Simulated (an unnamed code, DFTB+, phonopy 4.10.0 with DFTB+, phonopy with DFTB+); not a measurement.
LiCl, space group P6_3mc: phonon density of states against wavenumber.

Computed with phonopy 4.10.0 with DFTB+ 25.1: GFN2-xTB tight binding, periodic. Run with 2×2×2 k-mesh, 3×3×2 supercell, displacement 0.02 Å, n displaced cells 4, force model GFN2-xTB.

The phonon density of states has structure finer than the step of the table below, so its rows give means over 20 cm⁻¹, whole bins alone (the curve runs from -10 to 440 cm⁻¹). Peaks (cm⁻¹: height): Cl 83.4: 0.0564, 176.8: 0.0614, 357.9: 0.0190; Li 307.0: 0.0711, 357.9: 0.150.

Phonopy on the run's constants, 17x17x9 mesh, Gaussian sigma 3.2 cm-1. Phonon density of states against wavenumber; means over each step; values in 1/cm⁻¹/cell:

```tsv
wavenumber (cm⁻¹)	Cl	Li
0	7.4e-5	1.3e-5
20	0.00112	2.2e-4
40	0.00425	8.0e-4
60	0.0113	0.00199
80	0.0420	0.00636
100	0.0499	0.00671
120	0.0456	0.00540
140	0.0383	0.00380
160	0.0248	0.00216
180	0.0500	0.00124
200	0.00384	4.2e-5
220	0	0
240	0	0
260	6.7e-7	2.0e-6
280	9.3e-4	0.00514
300	0.00491	0.0403
320	0.00305	0.0290
340	0.00240	0.0167
360	0.0122	0.107
380	0.00337	0.0436
400	0.00171	0.0260
420	1.4e-4	0.00372
```

Question: What does this show?

The top quarter of the spectrum is 91 % motion of Li, the lightest element. The most distinct maxima of the phonon density of states (Cl) lie at 83, 177 and 358 cm⁻¹, the highest at 177 cm⁻¹.

Run time: 6.1 min on 2 threads of Intel Xeon Platinum 8488C (Sapphire Rapids), shared host (DFTB+, forces on displaced supercells, GFN2-xTB, LiCl, 4 atoms in the unit cell, k-mesh 2×2×2, supercell 3×3×2).

[Host names and launcher messages were left out of these logs when they were recorded.]

[Logs are printed without paths, hosts, clocks, repeated set-up lines and the standing remarks that a program may print on its own settings, such as how far it seeks lower states.]

[Hosts, paths, dates, database ids (printed as entryN), source tags and the programs' standing remarks are cut or masked in the printed files.]
